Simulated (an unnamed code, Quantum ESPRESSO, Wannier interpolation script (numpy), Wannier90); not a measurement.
# Berry curvature and Hall response of TiAu

Wanted: a Wannier model of TiAu with spin–orbit coupling, checked against the run, and its Hall response.

Main program and level: unnamed code; PBE, plane waves, spinors with spin–orbit coupling; Wannier interpolation.

### Step 1. The starting structure

Symmetry: Pmma, No. 51, orthorhombic system. Conventional cell: a = 4.615 Å, b = 2.955 Å, c = 4.948 Å, α = 90.00°, β = 90.00°, γ = 90.00°. Ti has 8 Au at 2.83 to 2.90 Å and 4 Ti at 2.91 to 2.96 Å nearest. Nearest to Au lie 8 Ti at 2.83 to 2.90 Å and 4 Au at 2.89 to 2.96 Å. Farther neighbours are not listed.

The cell is taken from the Materials Project. The cell comes from a database of computed structures and need not be a phase that has been made.

### Step 2. Self-consistent run

Without spin–orbit coupling the anomalous Hall conductivity of a collinear magnet vanishes, so the run uses two-component states. It also sets the energy scale for the windows of the Wannier step. With the coupling on, the direction of the moments lowers the symmetry and decides which components may be finite. A path through the zone is solved too, as a test for the model.

Starting order: parallel moments, majority spin along (0.00, 0.00, 1.00).

input.yaml reads:

```yaml
crystal:
  lattice:
    - [4.61507137, 0.0, 0.0]
    - [0.0, 2.9551944, 0.0]
    - [0.0, 0.0, 4.947513]
  atoms:
    - { symbol: Ti, position: [0.25, 0.0, 0.82019051], spin: 1.0, spin_axis: [0.0, 0.0, 1.0] }
    - { symbol: Ti, position: [0.75, 0.0, 0.17980949], spin: 1.0, spin_axis: [0.0, 0.0, 1.0] }
    - { symbol: Au, position: [0.25, 0.5, 0.32411048] }
    - { symbol: Au, position: [0.75, 0.5, 0.67588952] }
kpoints:
  mp_grid: { grid: [4, 6, 4] }
  band_path:
    path:
      - [0.0, 0.0, 0.0]
      - [0.5, 0.0, 0.0]
      - [0.5, 0.5, 0.0]
      - [0.0, 0.5, 0.0]
      - [0.0, 0.0, 0.0]
      - [0.0, 0.0, 0.5]
    npoints: 15
scf:
  occupations: { method: fermi_dirac, width: 0.05 }
  n_extra_bands: 44
  max_iter: 120
hamiltonian:
  xc: pbe
  pseudopotentials: { kind: nc_fr }
magnetization:
  noncollinear: true
  spin_orbit: true
basis:
  ecutwfc: 800.0
output:
  write_bands: true
  eigenvalues: true
checkpoint:
  write: ck
```

Run with:

```bash
> dft run input.yaml --threads 4 --pin off --max-ram 9216MiB --backend cpu --events-out ev --progress --plain --runs-dir out
```

Numbers of over 12 decimals in the logs are rounded to 6 here.

Log:

```text
Warning: basis.ecutwfc = 800 eV is below the records' recommended 1142.878222 eV, and the density's cutoff is lower with it unless basis.ecutrho_ratio is high enough to keep the records' density cutoff: compare with a run at a higher cutoff
scf.n_extra_bands = 44 over 62 filled bands (N_el = 62.0): the run solves 106 bands
Engine: dft, aarch64-unknown-linux-gnu
Pseudopotentials: kind: nc_fr
Pseudopotential: Ti, nc_fr, valence charge 12, recommended cutoff 1142.878222 eV (normal), Ti.nc_fr.paw (PseudoDojo's, or run here from an input of PseudoDojo's: the run reads no file of this project's for it)
Pseudopotential: Au, nc_fr, valence charge 19, recommended cutoff 1034.032677 eV (normal), Au.nc_fr.paw (PseudoDojo's, or run here from an input of PseudoDojo's: the run reads no file of this project's for it)
Functional definition: PBE
  parameter kappa = 0.804
  parameter beta = 0.066725
  exchange = pbe_x(kappa = kappa, mu = beta*pi^2/3)
  correlation = pbe_c(beta = beta)
Crystal: 4 atoms, lattice volume = 67.476 Å³
Basis set: ecut = 800 eV, 3471 PW (Γ)
Bands: 106, of which v1, the nominal top of the filled ones, is band 62 counted from 1 (61 counted from 0)
Symmetry: 4 space group operations + 4 with time reversal
Magnetic group: BNS 51.294 (UNI 392), of the structure as read, at distance tolerance 4.1e-5 Å
k-points: 36 of 96 (time reversal used)
Projection manifold: j_resolved (fully-relativistic pseudo-atomic orbitals)
Non-local potential: Ti, projectors of the file, l = 0: 2, l = 1: 4, l = 2: 4
Non-local potential: Au, projectors of the file, l = 0: 2, l = 1: 4, l = 2: 4, l = 3: 2
Initial density: superposition of atomic densities (chi_scale 0.1, normalization cell, long waves kept (reshape's long-wave potential 0.01 eV rms))
Starting moments: Σ|m| = 2 μB on 2 of 4 sites
Initial wavefunctions: pseudopotential atomic-orbital guess
Functional: x = pbe(κ = 0.804, μ = 0.219515), c = pbe(β = 0.066725)
SCF iter   1: F=—  HF=-11298.100016 eV  |F-HF|=—  |Δ(HF+E_count)|=         —  Δρ=5.60e-1  dr2=4.18e2  dr2_m=1.45e-1  ethr=3.10e-3  |M|=1.16e0 ∫|m|=1.78e0 μB  |m|>n=0.0e0 m-floor=0.0e0 τ_xc=0.0e0 mc-row=0.0e0  β_m=0.30  ⟨swp⟩=8.3  Hψ=22126  notcnv=0  defer=799
preconditioner: auto → Kerker (q_TF=auto, 2.690 Å⁻¹)  [metal: Δε(μ)=0.019 eV  Ē_g=10.836 eV  σ=0.050 eV  W_gap=0.09  n_scr=20 (ndim 8)  ℏωp=24.8 eV  f_vac=0.000  D(μ)=4.68/eV (n_scr^D=46)]
spin=Noncollinear: Kerker preconditioning applied to the charge; magnetization (m_x, m_y, m_z) channels mix plain (no charge-response kernel on spin).
SCF iter   2: F=—  HF=-11272.120644 eV  |F-HF|=—  |Δ(HF+E_count)|=    2.60e1  Δρ=1.16e-1  dr2=8.13e0  dr2_m=4.63e-1  ethr=3.10e-3  |M|=1.16e0 ∫|m|=1.19e0 μB  |m|>n=0.0e0 m-floor=0.0e0 τ_xc=1.3e-3 mc-row=0.0e0  β_m=0.30  ⟨swp⟩=4.8  Hψ=9521  notcnv=0  defer=1055
SCF iter   3: F=—  HF=-11270.738459 eV  |F-HF|=—  |Δ(HF+E_count)|=    1.38e0  Δρ=7.11e-2  dr2=3.19e0  dr2_m=2.08e-1  ethr=3.10e-3  |M|=1.20e0 ∫|m|=1.24e0 μB  |m|>n=0.0e0 m-floor=0.0e0 τ_xc=7.4e-4 mc-row=0.0e0  β_m=0.30  ⟨swp⟩=2.2  Hψ=4780  notcnv=0  defer=1141
SCF iter   4: F=—  HF=-11270.209010 eV  |F-HF|=—  |Δ(HF+E_count)|=   5.29e-1  Δρ=4.96e-2  dr2=2.51e0  dr2_m=6.03e-2  ethr=3.10e-3  |M|=1.36e0 ∫|m|=1.41e0 μB  |m|>n=0.0e0 m-floor=0.0e0 τ_xc=1.0e-3 mc-row=0.0e0  β_m=1.00  ⟨swp⟩=3.2  Hψ=7097  notcnv=0  defer=1117
SCF iter   5: F=—  HF=-11269.927383 eV  |F-HF|=—  |Δ(HF+E_count)|=   2.82e-1  Δρ=1.45e-2  dr2=2.75e-1  dr2_m=6.94e-3  ethr=3.10e-3  |M|=1.36e0 ∫|m|=1.41e0 μB  |m|>n=0.0e0 m-floor=0.0e0 τ_xc=1.4e-3 mc-row=0.0e0  β_m=1.00  ⟨swp⟩=2.4  Hψ=4693  notcnv=0  defer=1081
SCF iter   6: F=—  HF=-11269.913927 eV  |F-HF|=—  |Δ(HF+E_count)|=   1.35e-2  Δρ=1.28e-2  dr2=1.63e-1  dr2_m=2.79e-3  ethr=4.44e-4  |M|=1.44e0 ∫|m|=1.49e0 μB  |m|>n=0.0e0 m-floor=0.0e0 τ_xc=1.8e-3 mc-row=0.0e0  β_m=1.00  ⟨swp⟩=2.8  Hψ=4775  notcnv=0  defer=1079
SCF iter   7: F=—  HF=-11269.894875 eV  |F-HF|=—  |Δ(HF+E_count)|=   1.91e-2  Δρ=5.80e-3  dr2=3.04e-2  dr2_m=2.08e-3  ethr=2.64e-4  |M|=1.51e0 ∫|m|=1.57e0 μB  |m|>n=0.0e0 m-floor=0.0e0 τ_xc=2.5e-3 mc-row=0.0e0  β_m=1.00  ⟨swp⟩=2.0  Hψ=4549  notcnv=0  defer=1089
SCF iter   8: F=—  HF=-11269.893753 eV  |F-HF|=—  |Δ(HF+E_count)|=   1.12e-3  Δρ=3.43e-3  dr2=7.96e-3  dr2_m=1.84e-3  ethr=4.90e-5  |M|=1.58e0 ∫|m|=1.64e0 μB  |m|>n=0.0e0 m-floor=0.0e0 τ_xc=3.1e-3 mc-row=0.0e0  β_m=1.00  ⟨swp⟩=2.0  Hψ=4705  notcnv=0  defer=1093
SCF iter   9: F=—  HF=-11269.894344 eV  |F-HF|=—  |Δ(HF+E_count)|=   5.91e-4  Δρ=2.41e-3  dr2=2.11e-4  dr2_m=9.13e-4  ethr=1.28e-5  |M|=1.63e0 ∫|m|=1.69e0 μB  |m|>n=0.0e0 m-floor=0.0e0 τ_xc=3.7e-3 mc-row=0.0e0  β_m=1.00  ⟨swp⟩=2.3  Hψ=5657  notcnv=0  defer=1105
SCF iter  10: F=—  HF=-11269.895502 eV  |F-HF|=—  |Δ(HF+E_count)|=   1.16e-3  Δρ=1.75e-3  dr2=1.18e-4  dr2_m=4.84e-4  ethr=3.40e-7  |M|=1.67e0 ∫|m|=1.73e0 μB  |m|>n=0.0e0 m-floor=0.0e0 τ_xc=4.2e-3 mc-row=0.0e0  β_m=1.00  ⟨swp⟩=2.4  Hψ=4945  notcnv=0  defer=1105
SCF iter  11: F=—  HF=-11269.896078 eV  |F-HF|=—  |Δ(HF+E_count)|=   5.76e-4  Δρ=1.10e-3  dr2=3.31e-5  dr2_m=1.92e-4  ethr=1.90e-7  |M|=1.70e0 ∫|m|=1.76e0 μB  |m|>n=0.0e0 m-floor=0.0e0 τ_xc=4.6e-3 mc-row=0.0e0  β_m=1.00  ⟨swp⟩=2.1  Hψ=4767  notcnv=0  defer=1105
SCF iter  12: F=—  HF=-11269.896410 eV  |F-HF|=—  |Δ(HF+E_count)|=   3.32e-4  Δρ=6.73e-4  dr2=1.87e-5  dr2_m=7.47e-5  ethr=5.33e-8  |M|=1.71e0 ∫|m|=1.78e0 μB  |m|>n=0.0e0 m-floor=0.0e0 τ_xc=5.0e-3 mc-row=0.0e0  β_m=0.30  ⟨swp⟩=2.8  Hψ=5285  notcnv=0  defer=1105
Mixer restart at iter 12: flushing history
spin-set hold released at iteration 12 (site moments contracting): the magnetisation degrees of freedom join the quasi-Newton model from the next iteration; the mixer history was flushed
SCF iter  13: F=—  HF=-11269.896439 eV  |F-HF|=—  |Δ(HF+E_count)|=   2.90e-5  Δρ=5.93e-4  dr2=7.09e-6  dr2_m=5.76e-5  ethr=3.01e-8  |M|=1.72e0 ∫|m|=1.78e0 μB  |m|>n=0.0e0 m-floor=0.0e0 τ_xc=5.2e-3 mc-row=0.0e0  β_m=0.45  ⟨swp⟩=2.0  Hψ=3282  notcnv=0  defer=1105
SCF iter  14: F=—  HF=-11269.896510 eV  |F-HF|=—  |Δ(HF+E_count)|=   7.09e-5  Δρ=2.92e-4  dr2=5.36e-6  dr2_m=1.38e-5  ethr=1.14e-8  |M|=1.72e0 ∫|m|=1.79e0 μB  |m|>n=0.0e0 m-floor=0.0e0 τ_xc=6.0e-3 mc-row=0.0e0  β_m=0.65  ⟨swp⟩=2.8  Hψ=4977  notcnv=0  defer=1105
SCF iter  15: F=—  HF=-11269.896532 eV  |F-HF|=—  |Δ(HF+E_count)|=   2.15e-5  Δρ=3.55e-5  dr2=2.87e-7  dr2_m=1.01e-7  ethr=8.65e-9  |M|=1.73e0 ∫|m|=1.80e0 μB  |m|>n=0.0e0 m-floor=0.0e0 τ_xc=6.7e-3 mc-row=0.0e0  β_m=0.83  ⟨swp⟩=2.6  Hψ=4973  notcnv=0  defer=1105
SCF iter  16: F=—  HF=-11269.896532 eV  |F-HF|=—  |Δ(HF+E_count)|=   1.15e-7  Δρ=7.36e-6  dr2=2.33e-8  dr2_m=1.36e-8  ethr=1.61e-10  |M|=1.73e0 ∫|m|=1.80e0 μB  |m|>n=0.0e0 m-floor=0.0e0 τ_xc=6.6e-3 mc-row=0.0e0  β_m=0.91  ⟨swp⟩=17.9  Hψ=29594  notcnv=0
SCF iter  17: F=-11269.896532 eV  HF=-11269.896532 eV  |F-HF|=9.37e-10  |Δ(HF+E_count)|=   1.59e-8  Δρ=2.50e-6  dr2=1.79e-9  dr2_m=1.72e-9  ethr=3.75e-11  |M|=1.73e0 ∫|m|=1.80e0 μB  |m|>n=0.0e0 m-floor=0.0e0 τ_xc=6.6e-3 mc-row=0.0e0  ⟨swp⟩=3.0  Hψ=7469  notcnv=0
SCF 1 converged in 17 iterations: F = -11269.896532 eV  dr2 = 1.79e-9
NSCF: frozen V_eff on 76 k-points
SCF converged after 17 iterations
Magnetization: |M| = 1.7332 μB,  M = (+0.0000, -0.0000, +1.7332) μB
Absolute magnetization: 1.7978 μB (∫|m|)
  site 0: m = (+0.0000, -0.0000, +0.7088) μB, |m| = 0.7088 μB  (R = 1.17 Å)
  site 1: m = (+0.0000, -0.0000, +0.7088) μB, |m| = 0.7088 μB  (R = 1.17 Å)
  site 2: m = (-0.0000, +0.0000, +0.0161) μB, |m| = 0.0161 μB  (R = 1.17 Å)
  site 3: m = (+0.0000, -0.0000, +0.0161) μB, |m| = 0.0161 μB  (R = 1.17 Å)
Free energy (F): -11269.896532 eV
Harris-Foulkes:  -11269.896532 eV  (|F-HF|=9.37e-10)
Internal energy: -11269.865105 eV  (E = F + TS)
E sigma→0 (E₀):  -11269.880819 eV
Entropy (-TS):   -0.031426 eV (-7.857 meV/atom)
Fermi energy:    17.744123 eV
--- Per-component energies (eV) ---
  E_band       = -785.458911
  E_kinetic    = 3586.124691
  E_local      = -7362.740443  (includes V_loc(G=0)·N_el)
  E_nonlocal   = 156.857033
  E_hartree    = 2189.742470
  E_xc         = -1853.953118
  E_vxc        = -1545.184495  (∫ρ·V_xc dr)
  E_ewald      = -7985.895738
  E_smearing   = -0.031426  (= −TS)
  E_closure    = 0.000000  (closes the sum)
  Σ components = -11269.896532   (vs F -11269.896532, Δ=0.00e0)
--- Band table (eV; the first three rows and the last of 36) ---
  k-point 0: bands = [... 58 lower, 16.9536, 17.2394, 17.2973, 17.3918, 17.4900, 18.1485, 18.3649, 18.4173, ... 40 higher]
  k-point 1: bands = [... 58 lower, 16.8419, 17.0897, 17.0969, 17.2287, 17.4217, 18.0203, 18.2286, 18.3174, ... 40 higher]
  k-point 2: bands = [... 58 lower, 16.7548, 16.9738, 16.9948, 17.1249, 17.4074, 17.9189, 18.0810, 18.2279, ... 40 higher]
  k-point 35: bands = [... 58 lower, 17.3888, 17.3888, 17.8790, 17.8790, 18.0442, 18.0442, 18.0982, 18.0982, ... 40 higher]
```

It took 2.5 min on 4 threads of Arm Neoverse V1, shared host; peak memory 1.8 GiB.

Read from the output:

```yaml
fermi_energy: 17.74 eV
magnetization: 1.733 μB
```

Spin moment about the atom, smooth weight 0.5 Å wide by atom:

```csv
atom,x (μB),y (μB),z (μB),size
Ti1,0.000,0.000,0.637,0.637
Ti2,0.000,0.000,0.637,0.637
Au3,0.000,0.000,0.027,0.027
Au4,0.000,0.000,0.027,0.027
```

The run ends ferromagnetic, in the typed pattern.

The cutoff lies under the one recommended for these potentials, to save time; total energies need not be converged at it.

### Step 3. Wannier functions

The dense sums are done on a tight-binding model made from this coarse mesh. The frozen window covers the Fermi energy, where the model has to be best; the outer window reaches high to give the trial orbitals states to project on.

Trial orbitals: Ti 4s, Ti 4p, Ti 3d, Au 6s, Au 6p and Au 5d (72 spinor functions). The windows are counted from the Fermi energy of the run before: outer to 37.8 eV above it, frozen to 2.0 eV.

input.yaml, the sections that differ from step 2:

```yaml
kpoints:
  mp_grid: { grid: [4, 6, 4] }
checkpoint:
  read: ck
  post_process_only: true
output:
  wannier:
    kmesh: [3, 4, 3]
    projections:
      - { species: Ti, l: s, shell: 4 }
      - { species: Ti, l: p, shell: 4 }
      - { species: Ti, l: d, shell: 3 }
      - { species: Au, l: s, shell: 6 }
      - { species: Au, l: p, shell: 6 }
      - { species: Au, l: d, shell: 5 }
    seedname: w
    disentanglement: { window: [8.76, 55.57], frozen_window: [8.76, 19.74] }
# crystal, scf, hamiltonian, magnetization, basis: as in step 2
```

Log:

```text
[...]
Ti: the file doesn't list 4p, so it is added from the neutral free atom
Au: the file doesn't list 6p, so it is added from the neutral free atom
[...]
Crystal: 4 atoms, lattice volume = 67.476 Å³
Basis set: ecut = 800 eV, 3471 PW (Γ)
Bands: 106, of which v1, the nominal top of the filled ones, is band 62 counted from 1 (61 counted from 0)
Symmetry: 4 space group operations + 4 with time reversal
[...]
k-points: 36 of 96 (time reversal used)
Projection manifold: j_resolved (fully-relativistic pseudo-atomic orbitals)
[...]
Stability of the state it starts from, as read at its close in the noncollinear treatment: not read negative (Ritz values of 1 − χ₀K, real part plus size of imaginary part, from 0.45 to 0.51, by its mixing steps under the symmetry group of the SCF that read it)
Starting moments: Σ|m| = 2 μB on 2 of 4 sites; this step starts from the density that it was given
[...]
NSCF: frozen V_eff on 36 k-points
SCF 1: post-processed at a frozen density
[...]
WARN: eigensolver did not converge (k=2): 2 band(s) unlocked after 20 sweeps at ethr=5.48e-12 eV (storage-precision floor; scheduled 1.00e-12 eV) (lowest unlocked band 104, counted from 0; max residual 1.47e-4 eV among the unlocked bands, 1.47e-4 eV over every band; other slots of this pass that fall short are told together in one closing line; warning suppressed until the next SCF loop or pass starts)
WARN: eigensolver did not converge in 8 slots of this pass, the one above among them; of largest residual over every band (k=13): 2 band(s) unlocked (lowest unlocked band 104, counted from 0; max residual 1.62e-4 eV among the unlocked bands, 1.62e-4 eV over every band); of lowest unlocked band (k=2): band 104
the Wannier pass solved 15 of the 36 points of its mesh, and has the states at the others by symmetry: states obtained by the crystal's operations at points that were solved too leave a residual of 9.62e-13 eV (read by the count's bands and the next), within 1.11e-5 eV
[...]
post-processed at a frozen density (a non-self-consistent diagonalisation pass)
Frozen density: held to its close (this run's Kohn–Sham map moves it by 1.010 times the closing residual that it is held to, a close tighter than 2.5e-8 e/Å³ being held as that figure; up to 4 times is held)
Magnetization: |M| = 1.7332 μB,  M = (+0.0000, -0.0000, +1.7332) μB
Absolute magnetization: 1.7978 μB (∫|m|)
  site 0: m = (+0.0000, +0.0000, +0.7088) μB, |m| = 0.7088 μB  (R = 1.17 Å)
  site 1: m = (+0.0000, +0.0000, +0.7088) μB, |m| = 0.7088 μB  (R = 1.17 Å)
  site 2: m = (-0.0000, +0.0000, +0.0161) μB, |m| = 0.0161 μB  (R = 1.17 Å)
  site 3: m = (+0.0000, -0.0000, +0.0161) μB, |m| = 0.0161 μB  (R = 1.17 Å)
Free energy (F): -11269.896532 eV
[...]
Internal energy: -11269.865105 eV  (E = F + TS)
E sigma→0 (E₀):  -11269.880819 eV
Entropy (-TS):   -0.031426 eV (-7.857 meV/atom)
Fermi energy:    17.744123 eV
[...]
--- Band table (eV; the first three rows and the last of 36) ---
  k-point 0: bands = [... 58 lower, 16.9536, 17.2394, 17.2973, 17.3918, 17.4900, 18.1485, 18.3649, 18.4173, ... 40 higher]
  k-point 1: bands = [... 58 lower, 16.8419, 17.0897, 17.0969, 17.2287, 17.4217, 18.0203, 18.2286, 18.3174, ... 40 higher]
  k-point 2: bands = [... 58 lower, 16.7548, 16.9738, 16.9948, 17.1249, 17.4074, 17.9189, 18.0810, 18.2279, ... 40 higher]
  k-point 35: bands = [... 58 lower, 17.3888, 17.3888, 17.8790, 17.8790, 18.0442, 18.0442, 18.0982, 18.0982, ... 40 higher]
```

It took 4.4 min on 4 threads; peak memory 2.5 GiB.

The run warns that some states missed the solver's threshold; the test on the path below shows whether that reached the model.

The run wrote the overlaps, projections and energies for the next step.

[end of part 1 of 3]

[Logs and program files are shortened in this print: banners, set-up blocks, solver, clock and traceback lines can be left out without a mark of their own.]

[Logs are printed without paths, hosts, clocks, repeated set-up lines and the standing remarks that a program may print on its own settings, such as how far it seeks lower states.]

[Hosts, paths, dates, database ids (printed as entryN), source tags and the programs' standing remarks are cut or masked in the printed files.]

[Where a cell is said to come from a database of computed structures, the database is the Materials Project.]

[Lattice constants of own cells that a recipe calls measured were typed without a cited source.]

[This study's Quantum ESPRESSO runs used version 7.5.]
